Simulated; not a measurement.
# WS2 (Tungstenite): what the settings do to the optical spectrum

Settings are changed, step by step, from a base run on WS2 (Tungstenite). The cell comes from an older database entry, whose edges can differ from later determinations, mostly by under a per cent.

Calculated with an electronic-structure code; DFT, PBE, plane-wave PAW, default files, scalar-relativistic, independent-particle optical response without local fields.

The database entry behind the starting cell differs from later determinations by our own check (an axis about 1.4 % long against later determinations), so it need not match the best structure at ambient conditions.

### Step 1. Starting point

Symmetry: P6_3/mmc, No. 194, hexagonal system. The conventional cell has a = 3.180 Å, b = 3.180 Å, c = 12.500 Å, α = 90.00°, β = 90.00°, γ = 120.00°. W has 6 S at 2.41 Å nearest. Nearest to S lie 3 W at 2.41 Å. Farther neighbours and most contacts between anions are not listed.

Coordinates:

```cif
data_structure
_symmetry_space_group_name_H-M 'P 1'
_symmetry_Int_Tables_number 1
_cell_length_a 3.1800
_cell_length_b 3.1800
_cell_length_c 12.5000
_cell_angle_alpha 90.000
_cell_angle_beta 90.000
_cell_angle_gamma 120.000
_cell_volume 109.47
loop_
_atom_site_label
_atom_site_type_symbol
_atom_site_fract_x
_atom_site_fract_y
_atom_site_fract_z
_atom_site_occupancy
W1 W 0.66667 0.33333 0.75000 1
W2 W 0.33333 0.66667 0.25000 1
S3 S 0.66667 0.33333 0.37500 1
S4 S 0.33333 0.66667 0.87500 1
S5 S 0.66667 0.33333 0.12500 1
S6 S 0.33333 0.66667 0.62500 1
```

### Step 2. Spectrum

The spectrum is a sum over vertical transitions between filled and empty bands at the fixed density, so many empty bands are needed.

The input, input.yaml:

```yaml
crystal:
  lattice:
    - [3.18, 0.0, 0.0]
    - [-1.59, 2.753960784, 0.0]
    - [0.0, 0.0, 12.5]
  atoms:
    - { symbol: W, position: [0.6666666667, 0.3333333333, 0.75] }
    - { symbol: W, position: [0.3333333333, 0.6666666667, 0.25] }
    - { symbol: S, position: [0.6666666667, 0.3333333333, 0.375] }
    - { symbol: S, position: [0.3333333333, 0.6666666667, 0.875] }
    - { symbol: S, position: [0.6666666667, 0.3333333333, 0.125] }
    - { symbol: S, position: [0.3333333333, 0.6666666667, 0.625] }
kpoints:
  mp_grid: { grid: [8, 8, 2] }
scf:
  occupations: { method: fixed }
hamiltonian:
  xc: pbe
  pseudopotentials: { kind: paw }
output:
  optics:
    e_range: [0, 20]
    de: 0.05
    sigma: 0.1
    nscf_kmesh: { grid: [9, 9, 2] }
    bands: { spectra_wanted_up_to: 20 }
```

Launch:

```console
$ dft run input.yaml --threads 4 --pin off --max-ram 8192MiB --backend cpu --events-out ev --progress --plain --runs-dir out
```

Numbers of over 12 decimals in the logs are rounded to 6 here.

Output:

```text
[...]
Crystal: 6 atoms, lattice volume = 109.470 Å³
Basis set: ecut = 420 eV, 2129 PW (Γ)
Bands: 32, of which v1, the nominal top of the filled ones, is band 26 counted from 1 (25 counted from 0)
[...]
Space group: P63/mmc (ITA 194), of the structure as read, at distance tolerance 4.8e-5 Å
k-points: 20 of 128
[...]
preconditioner: auto → Resta (q_TF=auto, 2.410 Å⁻¹)  ε∞=7.5  [insulator: Δε(μ)=1.181 eV  Ē_g=8.379 eV  n_scr=26 (ndim 8)  ℏωp=21.3 eV  f_vac=0.025  ε∞_Penn≈7.5]
[...]
SCF 1 converged in 9 iterations: F = -24382.799854 eV  dr2 = 1.31e-12
[...]
SCF converged after 9 iterations
Free energy (F): -24382.799854 eV
[...]
Fermi energy:    11.265547 eV
[...]
(head of the table of spectra)
# eps_inf(xx yy zz) = 14.432562 14.432562 8.834802
# eps_inf_bands = all
# eps_inf_summed_bands(xx yy zz) = 14.393659 14.393659 8.800562
# eps_inf_completed(xx yy zz) = 14.432562 14.432562 8.834802
# k_sum = mesh_cells
# eps2_relative_error = 0.0006
# eps_inf_relative_error = 0.0038
# f_sum_n_eff(xx yy zz) = 43.332157 43.332157 43.782645 of n_electrons = 52.000000
# f_sum_n_eff_momentum_only(xx yy zz) = 45.120255 45.120255 45.395779
# n_bands = 76
# n_bands_set_by = photon_energy
# valid_up_to_ev = 24.601337
# evaluated_top_ev = 101.450000
# all_electron_strengths = true
# band_completion = completed
# lanczos_steps = 10
# wanted_up_to_ev = 20.000000
# change_inside_cells = 0.0026 (estimated)
```

Wall time 45 s (4 threads of Arm Neoverse V2, shared host); peak memory 1.2 GiB; 3 min of CPU time.

Read-outs, printed or worked out from the files:

```
electronic dielectric constant ε∞, mean over x, y and z (by symmetry where fewer were run)                                                          : 12.57
absorption onset, first axis (α over 10⁴ cm⁻¹, or the direct gap if that lies higher)                                                               : 1.739 eV
main peak of Im epsilon, first axis                                                                                                                 : 2.733 eV
photocurrent from vertical transitions in a film 500 nm thick on a perfect mirror (two passes), AM1.5G, no front reflection, all carriers collected : 21.35 mA/cm²
least direct gap on the mesh                                                                                                                        : 1.739 eV
bands summed                                                                                                                                        : 76
spectra valid up to                                                                                                                                 : 24.60 eV
program's estimate of the k-sum error in Im epsilon                                                                                                 : 0.06 %
electrons in the f-sum                                                                                                                              : 43.33
```

Im ε against photon energy; read off at these points:

```tsv
photon energy (eV)	E ∥ x or y	E ∥ z
1.50	5.3e-4	0
2.00	6.93	0.00365
2.50	14.1	0.624
2.75	23.4	2.71
3.00	20.4	4.20
3.50	17.1	3.84
4.00	9.41	3.57
4.50	15.5	7.20
4.60	16.6	6.21
5.00	13.3	10.4
5.50	10.5	13.5
6.00	10.8	20.0
6.10	10.3	21.1
6.50	8.94	11.5
7.00	6.91	6.86
7.50	5.89	6.05
8.00	4.07	7.80
8.50	4.80	10.4
8.80	4.04	12.6
9.00	3.81	12.3
9.50	4.56	7.93
10.00	4.38	7.98
10.50	3.78	5.29
11.00	4.19	4.17
11.50	4.53	3.78
12.00	2.99	2.74
12.50	2.97	2.10
13.00	2.70	1.76
13.50	2.26	1.65
14.00	2.36	2.22
14.50	1.89	2.28
15.00	1.41	1.52
15.50	1.38	1.32
16.00	1.43	1.02
16.50	0.957	0.568
17.00	0.776	0.592
17.50	0.730	0.479
18.00	0.586	0.418
18.50	0.506	0.349
19.00	0.366	0.387
19.50	0.312	0.353
20.00	0.253	0.255
```

### Step 3. Spin-orbit coupling

Spin-orbit coupling splits p, d and f bands, most on heavy atoms, and doubles the states to solve for.

This step: DFT, PBE, plane-wave PAW, default files, with spin-orbit coupling, independent-particle optical response without local fields.

input.yaml, as its differences from that of step 2:

```diff
@@ -18,3 +18,6 @@
   xc: pbe
-  pseudopotentials: { kind: paw }
+  pseudopotentials: { kind: paw_fr }
+magnetization:
+  noncollinear: true
+  spin_orbit: true
 output:
```

Output:

```text
[...]
Crystal: 6 atoms, lattice volume = 109.470 Å³
Basis set: ecut = 420 eV, 2129 PW (Γ)
Bands: 64, of which v1, the nominal top of the filled ones, is band 52 counted from 1 (51 counted from 0)
[...]
k-points: 20 of 128
[...]
SCF 1 converged in 12 iterations: F = -24432.011869 eV  dr2 = 6.08e-13
[...]
SCF converged after 12 iterations
Magnetization: |M| = 0.0000 μB,  M = (+0.0000, +0.0000, +0.0000) μB
[...]
Free energy (F): -24432.011869 eV
[...]
Fermi energy:    11.285336 eV
[...]
(head of the table of spectra)
# eps_inf(xx yy zz) = 14.565517 14.565517 8.864653
# eps_inf_bands = all
# eps_inf_summed_bands(xx yy zz) = 14.526703 14.526703 8.830317
# eps_inf_completed(xx yy zz) = 14.565517 14.565517 8.864653
# k_sum = mesh_cells
# eps2_relative_error = 0.0005
# eps_inf_relative_error = 0.0038
# f_sum_n_eff(xx yy zz) = 43.320403 43.320403 43.767197 of n_electrons = 52.000000
# f_sum_n_eff_momentum_only(xx yy zz) = 45.208829 45.208829 45.482512
# n_bands = 152
# n_bands_set_by = photon_energy
# valid_up_to_ev = 24.615743
# evaluated_top_ev = 101.200000
# all_electron_strengths = true
# band_completion = completed
# lanczos_steps = 10
# wanted_up_to_ev = 20.000000
# change_inside_cells = 0.0025 (estimated)
```

Wall time 11 min (4 threads); peak memory 3 GiB; 36 min of CPU time.

This step gave:

| Item | Value |
| --- | --- |
| electronic dielectric constant ε∞, mean over x, y and z (by symmetry where fewer were run) | 12.67 |
| absorption onset, first axis (α over 10⁴ cm⁻¹, or the direct gap if that lies higher) | 1.545 eV |
| main peak of Im epsilon, first axis | 2.624 eV |
| photocurrent from vertical transitions in a film 500 nm thick on a perfect mirror (two passes), AM1.5G, no front reflection, all carriers collected | 27.33 mA/cm² |
| least direct gap on the mesh | 1.545 eV |
| bands summed | 152 |
| spectra valid up to | 24.62 eV |
| program's estimate of the k-sum error in Im epsilon | 0.05 % |
| electrons in the f-sum | 43.32 |

The Im ε, E ∥ x or y has structure finer than the step of the table below, so its rows give means over 1 eV, whole bins alone (the curve runs from 0 to 20 eV). Peaks (eV: height): base run 2.8: 23.4, 4.6: 16.6; spin-orbit coupling 2.6: 23.2, 4.5: 15.1.

The runs together, line E ∥ x or y. The Im ε, E ∥ x or y by photon energy; means over each step:

```tsv
photon energy (eV)	base run	spin-orbit coupling
1	0	0.0178
2	5.49	6.67
3	19.9	18.9
4	13.3	13.1
5	13.4	13.2
6	10.1	10.1
7	7.25	7.27
8	4.72	4.87
9	4.10	4.17
10	4.35	4.36
11	4.47	4.41
12	3.38	3.39
13	2.71	2.70
14	2.21	2.20
15	1.48	1.49
16	1.24	1.23
17	0.803	0.819
18	0.590	0.589
19	0.384	0.389
```

ε∞ goes from 12.6 to 12.7, the least direct gap goes from 1.74 to 1.54 eV, the onset goes from 1.74 to 1.54 eV and the main peak goes from 2.73 to 2.62 eV, at 15 times the base run's time.

### Step 4. Static response with local fields, r2SCAN

A static field by perturbation theory: the induced potential is included, and the Born charges come with it.

This step: DFT, r2SCAN, plane-wave PAW, default files, scalar-relativistic, static field response by perturbation theory with local fields.

input.yaml, the sections that differ from step 3:

```yaml
hamiltonian:
  xc: r2scan
  pseudopotentials: { kind: paw }
dielectric: {}
# crystal, kpoints, scf: as in step 3
# magnetization: removed
# output: removed
```

Output:

```text
[...]
Crystal: 6 atoms, lattice volume = 109.470 Å³
Basis set: ecut = 500 eV, 2775 PW (Γ), exchange–correlation on 96×96×384 points (64 copies of the dense FFT grid, shifted against one another)
Bands: 32, of which v1, the nominal top of the filled ones, is band 26 counted from 1 (25 counted from 0)
[...]
k-points: 42 of 128 (irreducible under 2 space group operations, time reversal used)
[...]
SCF 1 converged in 9 iterations: F = -24423.285471 eV  dr2 = 1.02e-11
[...]
DFPT response loops at Γ: preconditioner auto → Resta (q_TF=auto, 2.410 Å⁻¹)  ε∞=6.8 (no band partly filled); β = 1.00, the filter's whole step (`scf.mixing.beta` (0.50) is not read by the response loops at its default; to damp them type it under 1.00, their step now; it binds the ground state too); Broyden in place of MSR1
[...]
Bands: 27, of which v1, the nominal top of the filled ones, is band 26 counted from 1 (25 counted from 0)
k-points: 20 of 128 (irreducible under 8 space group operations)
[...]
SCF 1 converged in 4 iterations: F = -24423.194450 eV  dr2 = 8.40e-8
[...]
SCF converged after 9 iterations
Free energy (F): -24423.285471 eV
[...]
Fermi energy:    11.139049 eV
[...]
ε∞ (high-frequency dielectric tensor):
[...]
solved inside a basis spanned on kpoints, on 8×8×2 k-points, its susceptibility summed on 16×16×4: ε∞ is read to err by 5.9e-2, Z* by 2.1e-2 e (field_mesh: kpoints solves on kpoints); Z* is corrected for what the basis lacks
```

The job ended after 77 s (4 threads; peak memory 1.7 GiB; 5 min of CPU time).

Read-outs, printed or worked out from the files:

| Item | Value |
| --- | --- |
| electronic dielectric constant ε∞, mean over x, y and z (by symmetry where fewer were run) | 10.68 |

ε∞ with local fields:

```
13.33  0.00  0.00
 0.00 13.33  0.00
 0.00  0.00  5.40
```

Diagonal elements. Born, by row:

```tsv
atom	Z*xx (e)	Z*yy (e)	Z*zz (e)
W1	-0.399	-0.399	-0.327
W2	-0.399	-0.399	-0.327
S3	0.2	0.2	0.163
S4	0.2	0.2	0.163
S5	0.2	0.2	0.163
S6	0.2	0.2	0.163
```

The principal values of the ε∞ with local fields are 5.40, 13.33 and 13.33.

### Step 5. Norm-conserving files

Norm-conserving potentials need a higher cutoff and treat the core region otherwise than PAW, so they check the potentials.

This step: DFT, PBE, plane waves, norm-conserving files, scalar-relativistic, independent-particle optical response without local fields.

input.yaml, as its differences from that of step 4:

```diff
@@ -17,4 +17,10 @@
 hamiltonian:
-  xc: r2scan
-  pseudopotentials: { kind: paw }
-dielectric: {}
+  xc: pbe
+  pseudopotentials: { kind: nc }
+output:
+  optics:
+    e_range: [0, 20]
+    de: 0.05
+    sigma: 0.1
+    nscf_kmesh: { grid: [9, 9, 2] }
+    bands: { spectra_wanted_up_to: 20 }
```

Output:

```text
[...]
Crystal: 6 atoms, lattice volume = 109.470 Å³
Basis set: ecut = 1006.821291 eV, 7979 PW (Γ)
Bands: 32, of which v1, the nominal top of the filled ones, is band 26 counted from 1 (25 counted from 0)
[...]
k-points: 20 of 128
[...]
SCF 1 converged in 8 iterations: F = -5330.697177 eV  dr2 = 9.40e-8
[...]
SCF converged after 8 iterations
Free energy (F): -5330.697177 eV
[...]
Fermi energy:    11.263393 eV
[...]
(head of the table of spectra)
# eps_inf(xx yy zz) = 14.446928 14.446928 8.842388
# eps_inf_bands = all
# eps_inf_summed_bands(xx yy zz) = 14.409000 14.409000 8.809067
# eps_inf_completed(xx yy zz) = 14.446928 14.446928 8.842388
# k_sum = mesh_cells
# eps2_relative_error = 0.0010
# eps_inf_relative_error = 0.0038
# f_sum_n_eff(xx yy zz) = 43.840376 43.840376 44.252340 of n_electrons = 52.000000
# f_sum_n_eff_momentum_only(xx yy zz) = 47.558672 47.558672 47.840614
# n_bands = 76
# n_bands_set_by = photon_energy
# valid_up_to_ev = 24.601561
# evaluated_top_ev = 101.550000
# band_completion = completed
# lanczos_steps = 18
# wanted_up_to_ev = 20.000000
# change_inside_cells = 0.0027 (estimated)
```

Run time: 69 s. Hardware: 4 threads; peak memory 1.6 GiB.

Numbers from this step:

| Quantity | Value |
| --- | --- |
| electronic dielectric constant ε∞, mean over x, y and z (by symmetry where fewer were run) | 12.58 |
| absorption onset, first axis (α over 10⁴ cm⁻¹, or the direct gap if that lies higher) | 1.738 eV |
| main peak of Im epsilon, first axis | 2.732 eV |
| photocurrent from vertical transitions in a film 500 nm thick on a perfect mirror (two passes), AM1.5G, no front reflection, all carriers collected | 21.37 mA/cm² |
| least direct gap on the mesh | 1.738 eV |
| bands summed | 76 |
| spectra valid up to | 24.60 eV |
| program's estimate of the k-sum error in Im epsilon | 0.1 % |
| electrons in the f-sum | 43.84 |

The runs together, line E ∥ x or y. Table of Im ε, E ∥ x or y by photon energy; read off at these points:

```tsv
photon energy (eV)	base run	norm-conserving files
1.50	5.3e-4	5.4e-4
2.00	6.93	6.94
2.50	14.1	14.2
2.75	23.4	23.4
3.00	20.4	20.4
3.50	17.1	16.9
4.00	9.41	9.35
4.50	15.5	15.6
4.60	16.6	16.6
5.00	13.3	13.3
5.50	10.5	10.5
6.00	10.8	10.9
6.50	8.94	8.97
7.00	6.91	6.94
7.50	5.89	5.88
8.00	4.07	4.10
8.50	4.80	4.81
9.00	3.81	3.82
9.50	4.56	4.57
10.00	4.38	4.36
10.50	3.78	3.80
11.00	4.19	4.21
11.50	4.53	4.58
12.00	2.99	3.02
12.50	2.97	3.01
13.00	2.70	2.74
13.50	2.26	2.29
14.00	2.36	2.41
14.50	1.89	1.93
15.00	1.41	1.44
15.50	1.38	1.41
16.00	1.43	1.47
16.50	0.957	0.989
17.00	0.776	0.804
17.50	0.730	0.756
18.00	0.586	0.607
18.50	0.506	0.528
19.00	0.366	0.379
19.50	0.312	0.323
20.00	0.253	0.263
```

ε∞ stays at 12.6, the least direct gap stays at 1.74 eV, the onset stays at 1.74 eV and the main peak stays at 2.73 eV, at 1.5 times the base run's time.

### Step 6. Cost and result

Missteps, static runs and runs along another axis are left out of this table.

Times are for 4 threads of Arm Neoverse V2, shared host. Results by setting:

```tsv
no.	run	absorption onset, first axis (α over 10⁴ cm⁻¹, or the direct gap if that lies higher) (eV)	main peak of Im epsilon, first axis (eV)	electronic dielectric constant ε∞, mean over x, y and z (by symmetry where fewer were run)	time	memory (GiB)
1	spectrum	1.739	2.733	12.57	45 s	1.2
2	spin-orbit coupling	1.545	2.624	12.67	11 min	3.0
3	norm-conserving files	1.738	2.732	12.58	69 s	1.6
```

### Step 7. Results

| Item | Value |
| --- | --- |
| electronic dielectric constant ε∞, mean over x, y and z (by symmetry where fewer were run) (independent particles) | 12.6 |
| absorption onset, first axis (α over 10⁴ cm⁻¹, or the direct gap if that lies higher) | 1.74 eV |
| main peak of Im epsilon, first axis | 2.73 eV |
| photocurrent from vertical transitions in a film 500 nm thick on a perfect mirror (two passes), AM1.5G, no front reflection, all carriers collected | 21.4 mA/cm² |
| electronic dielectric constant ε∞, mean over x, y and z (by symmetry where fewer were run) (static response with local fields, r2SCAN) | 10.7 |

What this shows: ε∞ changes by under 1 % in “spin-orbit coupling” and “norm-conserving files”. Lines 0.1 eV wide carry a tail of absorption under the direct gap, past the threshold already at 1.68 eV. Across the runs of step 6 the absorption onset, first axis (α over 10⁴ cm⁻¹, or the direct gap if that lies higher) runs from 1.54 eV (spin-orbit coupling) to 1.74 eV (spectrum), while the wall time spans a factor of 15. In the base spectrum excitons and phonon-assisted transitions are missing, and so are local fields; PBE gaps are as a rule too small, which pulls the onset down and ε∞ up. In the base run ε includes the program's bounded estimate of what the bands above those summed add. Spin-orbit coupling is left out of the base run although heavy atoms are present.

[Logs are printed without paths, hosts, clocks, repeated set-up lines and the standing remarks that a program may print on its own settings, such as how far it seeks lower states.]

[Hosts, paths, dates, database ids (printed as entryN), source tags and the programs' standing remarks are cut or masked in the printed files.]
